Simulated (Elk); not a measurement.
# Which kernel shows the exciton? All-electron spectra of MgSe (F-43m)

Can a cheap TDDFT kernel stand in for the Bethe-Salpeter equation in MgSe (F-43m)?

Method: LDA with a scissors shift, linear response and BSE, all-electron APW+lo, in Elk 11.2.3 (patched build).

Report form: the programs' logs are mostly left out.

## 1. The structure

Symmetry: F-43m, No. 216, cubic system. Conventional cell: a = 5.938 Å, b = 5.938 Å, c = 5.938 Å, α = 90.00°, β = 90.00°, γ = 90.00°. Nearest to Mg lie 4 Se at 2.57 Å. Se has 4 Mg at 2.57 Å nearest. Farther neighbours and most contacts between anions are not listed.

The cell and positions are those that the Materials Project relaxed with its own functionals (PBE, PBE+U or r2SCAN), kept fixed. This is not the form that MgSe usually takes at ambient conditions.

## 2. Ground state

Input file elk.in:

```
tasks
  0

xctype
  3

rgkmax
  8.5

gmaxvr
  18.0

lmaxapw
  10

lmaxo
  8

nxlo
  2

lorbcnd
  .true.

autolinengy
  .true.

tshift
  .false.

ngridk
  6 6 6

swidth
  0.0005

maxscl
  80

sppath
  './'

avec
  0.0000000000 5.6104602259 5.6104602259
  5.6104602259 0.0000000000 5.6104602259
  5.6104602259 5.6104602259 -0.0000000000

atoms
  2
  'Mg.in'
  1
  0.0000000000 0.0000000000 0.0000000000
  'Se.in'
  1
  0.2500000000 0.2500000000 0.2500000000
```

Started as:

```sh
OMP_NUM_THREADS=8 elk > log
```

Run time: 12 s. Hardware: 8 threads of Arm Neoverse V1, shared host; peak memory 0.22 GiB; 68 s of CPU time.

Gap 2.40 eV, least direct gap 2.40 eV on this mesh.

## 3. TB09 potential

The TB09 potential is fitted to give wider gaps than a GGA at the cost of a density functional; the difference of the two least direct gaps sets the scissors shift.

elk.in, as its differences from that of step 2:

```diff
@@ -4,3 +4,3 @@
 xctype
-  3
+  100 208 12
 
@@ -18,9 +18,3 @@
 
-nxlo
-  2
-
 lorbcnd
-  .true.
-
-autolinengy
   .true.
@@ -37,3 +31,12 @@
 maxscl
-  80
+  35
+
+mixtype
+  3
+
+epspot
+  1.e-5
+
+epsengy
+  1.0
```

Started as:

```sh
OMP_NUM_THREADS=8 elk > log
```

The job ended after 46 s (8 threads; peak memory 0.3 GiB).

Gap 4.13 eV, least direct gap 4.13 eV on this mesh. The potential's own target was not met, but the gap had settled. The shift taken is 1.730 eV.

## 4. Shifted mesh for spectra

Spectra converge faster on a mesh shifted off the symmetry points, so the states are solved again there.

elk.in, as its differences from that of step 3:

```diff
@@ -4,3 +4,3 @@
 xctype
-  100 208 12
+  3
 
@@ -18,3 +18,9 @@
 
+nxlo
+  2
+
 lorbcnd
+  .true.
+
+autolinengy
   .true.
@@ -25,3 +31,3 @@
 ngridk
-  6 6 6
+  4 4 4
 
@@ -31,12 +37,9 @@
 maxscl
-  35
+  80
 
-mixtype
-  3
+vkloff
+  0.05 0.15 0.25
 
-epspot
-  1.e-5
-
-epsengy
-  1.0
+nempty
+  10
```

Started as:

```sh
OMP_NUM_THREADS=8 elk > log
```

It took 27 s on 8 threads; peak memory 0.23 GiB; 3.1 min of CPU time.

Gap 2.62 eV, least direct gap 2.62 eV on this mesh.

## 5. Independent particles

The simplest spectrum: a sum over transitions, no local fields.

elk.in, as its differences from that of step 4:

```diff
@@ -1,3 +1,4 @@
 tasks
-  0
+  120
+  121
 
@@ -33,8 +34,2 @@
 
-swidth
-  0.0005
-
-maxscl
-  80
-
 vkloff
@@ -44,2 +39,20 @@
   10
+
+swidth
+  0.00551
+
+scissor
+  0.06358
+
+gmaxrf
+  2.5
+
+wplot
+  262 100 0
+  0.0 0.4826
+
+optcomp
+  1 1
+  2 2
+  3 3
```

Started as:

```sh
OMP_NUM_THREADS=8 elk > log
```

Run time: 1.2 s. Hardware: 8 threads; peak memory 0.16 GiB.

ε(0) = 4.65, tallest peak 12.3 at 7.12 eV.

## 6. RPA with local fields

Local fields come in through the Hartree kernel.

elk.in, as its differences from that of step 5:

```diff
@@ -1,4 +1,3 @@
 tasks
-  120
-  121
+  320
 
@@ -47,3 +46,3 @@
 gmaxrf
-  2.5
+  1.5
 
@@ -57,2 +56,5 @@
   3 3
+
+fxctype
+  1
```

Started as:

```sh
OMP_NUM_THREADS=8 elk > log
```

The job ended after 2.7 s (8 threads; peak memory 0.18 GiB).

ε(0) = 4.08, tallest peak 10.1 at 6.22 eV.

## 7. Bootstrap kernel

The bootstrap kernel is long-ranged and tied to the screening, and can bind an exciton.

elk.in, as its differences from that of step 6:

```diff
@@ -58,3 +58,3 @@
 fxctype
-  1
+  210
```

Started as:

```sh
OMP_NUM_THREADS=8 elk > log
```

Run time: 2.7 s. Hardware: 8 threads; peak memory 0.18 GiB; 17 s of CPU time.

ε(0) = 4.65, tallest peak 14.6 at 6.06 eV.

## 8. Adiabatic LDA kernel

A local kernel lacks the 1/q² term that binds excitons in a solid.

elk.in, as its differences from that of step 7:

```diff
@@ -58,3 +58,3 @@
 fxctype
-  210
+  3
```

Started as:

```sh
OMP_NUM_THREADS=8 elk > log
```

Wall time 4.5 s (8 threads); peak memory 0.18 GiB; 19 s of CPU time.

ε(0) = 4.23, tallest peak 10.5 at 6.22 eV.

## 9. Inverse dielectric matrix

The static inverse dielectric matrix screens the electron-hole attraction in the next steps.

elk.in, as its differences from that of step 8:

```diff
@@ -1,3 +1,3 @@
 tasks
-  320
+  180
 
@@ -46,3 +46,3 @@
 gmaxrf
-  1.5
+  2.5
 
@@ -56,5 +56,2 @@
   3 3
-
-fxctype
-  3
```

Started as:

```sh
OMP_NUM_THREADS=8 elk > log
```

Run time: 46 s. Hardware: 8 threads; peak memory 0.19 GiB; 6 min of CPU time.

## 10. BSE

Light makes an electron and a hole together. The Bethe-Salpeter equation adds their screened attraction and their exchange, in a window of bands around the gap.

elk.in, as its differences from that of step 9:

```diff
@@ -1,3 +1,5 @@
 tasks
-  180
+  185
+  186
+  187
 
@@ -57,2 +59,8 @@
 
+nvbse
+  3
+
+ncbse
+  3
+
 sppath
```

Started as:

```sh
OMP_NUM_THREADS=8 elk > log
```

Elapsed: 24 s, on 8 threads; peak memory 0.21 GiB; 3.2 min of CPU time.

ε(0) = 4.92, tallest peak 17.9 at 5.06 eV; lowest state 3.731 eV.

Broadening 0.15 eV; scissors 1.73 eV from TB09; shifted mesh; transition window only; mean of xx, yy and zz. Limits: finite bands, cutoff and mesh; coarse k mesh; exciton not shown settled in the k mesh. ε₂, BSE against photon energy; read off at these points:

```
photon energy (eV)  ε₂, BSE
             0.000        0
             0.250   0.0103
             0.500   0.0209
             0.750   0.0323
             1.000   0.0448
             1.250   0.0591
             1.500   0.0760
             1.750   0.0967
             2.000    0.123
             2.250    0.159
             2.500    0.211
             2.750    0.293
             3.000    0.445
             3.250    0.802
             3.500     2.13
             3.750     6.88
             4.000     3.43
             4.250     1.65
             4.500     1.96
             4.750     4.40
             5.000     16.0
             5.062     17.8
             5.250     14.5
             5.500     9.75
             5.750     5.50
             6.000     4.86
             6.250     7.74
             6.466     8.28
             6.500     8.18
             6.750     5.21
             7.000     5.72
             7.250     5.20
             7.500     4.11
             7.750     2.72
             8.000     3.63
             8.250     5.13
             8.421     5.49
             8.500     5.33
             8.750     3.33
             9.000     2.10
             9.250     2.06
             9.500     1.82
             9.750     1.62
            10.000     1.44
            10.250     1.28
            10.500    0.944
            10.750    0.557
            11.000    0.403
            11.250    0.302
            11.500    0.219
            11.750    0.162
            12.000    0.129
            12.250   0.0884
            12.500   0.0757
            12.750   0.0632
            13.000   0.0506
```

## 11. BSE, triplet (no exchange term)

elk.in, as its differences from that of step 10:

```diff
@@ -65,2 +65,5 @@
 
+hxbse
+  .false.
+
 sppath
```

Started as:

```sh
OMP_NUM_THREADS=8 elk > log
```

The job ended after 17 s (8 threads; peak memory 0.2 GiB).

The lowest triplet lies at 3.703 eV; without spin-orbit coupling triplets are dark, so no spectrum is read.

## 12. BSE, no direct term

elk.in, as its differences from that of step 11:

```diff
@@ -65,3 +65,3 @@
 
-hxbse
+hdbse
   .false.
```

Started as:

```sh
OMP_NUM_THREADS=8 elk > log
```

The job ended after 7 s (8 threads; peak memory 0.2 GiB; 59 s of CPU time).

ε(0) = 3.99, tallest peak 9.97 at 7.17 eV; lowest state 4.357 eV.

## 13. BSE, fewer transitions

elk.in, as its differences from that of step 12:

```diff
@@ -60,9 +60,6 @@
 nvbse
-  3
+  2
 
 ncbse
-  3
-
-hdbse
-  .false.
+  2
```

Started as:

```sh
OMP_NUM_THREADS=8 elk > log
```

The job ended after 15 s (8 threads; peak memory 0.19 GiB).

ε(0) = 4.29, tallest peak 17.6 at 5.11 eV; lowest state 3.738 eV.

## 14. BSE, beyond Tamm-Dancoff

elk.in, as its differences from that of step 13:

```diff
@@ -60,6 +60,9 @@
 nvbse
-  2
+  3
 
 ncbse
-  2
+  3
+
+bsefull
+  .true.
```

Started as:

```sh
OMP_NUM_THREADS=8 elk > log
```

Run time: 40 s. Hardware: 8 threads; peak memory 0.23 GiB.

ε(0) = 4.92, tallest peak 17.9 at 5.06 eV; lowest state 3.731 eV.

## 15. BSE, more valence bands than there are

elk.in, as its differences from that of step 14:

```diff
@@ -60,3 +60,3 @@
 nvbse
-  3
+  200
 
@@ -64,5 +64,2 @@
   3
-
-bsefull
-  .true.
```

Started as:

```sh
OMP_NUM_THREADS=8 elk > log
```

Wall time 0.36 s (8 threads); peak memory 0.11 GiB.

The run stopped with an error after 0.36 s.

The program's words: Error(genidxbse): not enough valence states, reduce nvbse

The fault put into this input: more valence bands than there are.

## 16. The spectra together

All on the shifted 4×4×4 mesh, broadened by 0.15 eV. Times are wall times on 8 threads of Arm Neoverse V1, shared host, good to a factor of about two. BSE times leave out the screening step.

```
                          level  ε(0)  tallest peak (eV)  height  lowest state (eV)  binding (eV)   time
          independent particles  4.65               7.12    12.3                  -             -  1.2 s
          RPA with local fields  4.08               6.22    10.1                  -             -  2.7 s
               bootstrap kernel  4.65               6.06    14.6                  -             -  2.7 s
           adiabatic LDA kernel  4.23               6.22    10.5                  -             -  4.5 s
                            BSE  4.92               5.06    17.9              3.731         0.614   24 s
BSE, triplet (no exchange term)     -                  -       -              3.703         0.643   17 s
            BSE, no direct term  3.99               7.17    9.97              4.357        -0.011    7 s
         BSE, fewer transitions  4.29               5.11    17.6              3.738         0.607   15 s
       BSE, beyond Tamm-Dancoff  4.92               5.06    17.9              3.731         0.615   40 s
```

## 17. Outcome

| Property | Result |
| --- | --- |
| LDA gap | 2.40 eV |
| TB09 gap | 4.13 eV (loop not fully converged; the shift rests on it) |
| lowest exciton, BSE | 3.73 eV (not settled in the k mesh) |
| kernel nearest to BSE | bootstrap kernel |

Judged by the weight under ε₂ up to 1 eV above the direct gap, bootstrap kernel comes nearest to BSE (31 % of it); the others hold 19 % (independent particles), 19 % (adiabatic LDA kernel) and 18 % (RPA with local fields). BSE puts the lowest exciton at 3.73 eV, 0.61 eV under the least direct gap on this mesh; one mesh cell's Coulomb term is 0.67 eV, so the binding is not shown settled. Local fields lower ε(0) from 4.65 to 4.08. BSE gives 4.92 from its narrow window of bands, against 3.99 without the direct term. No kernel puts its tallest peak under the direct gap; smaller peaks under it are not judged by this test. The variant «triplet (no exchange term)» moves the lowest state by −0.028 eV. The variant «no direct term» moves the lowest state by +0.625 eV. The variant «fewer transitions» moves the lowest state by +0.007 eV. The variant «beyond Tamm-Dancoff» moves the lowest state by under 1 meV. The mesh is coarse, so peak shapes are jagged and only trends between levels carry over. The shifted mesh breaks the symmetry, so axes that should agree can differ.

[Paths, hosts, dates, memory and timing lines, banners, echoed tables and standing remarks are left out of the program output.]

[Logs are printed without paths, hosts, clocks, repeated set-up lines and the standing remarks that a program may print on its own settings, such as how far it seeks lower states.]

[Runs of the session that timed out or met a known fault of the program may be left out.]

[Hosts, paths, dates, database ids (printed as entryN), source tags and the programs' standing remarks are cut or masked in the printed files.]
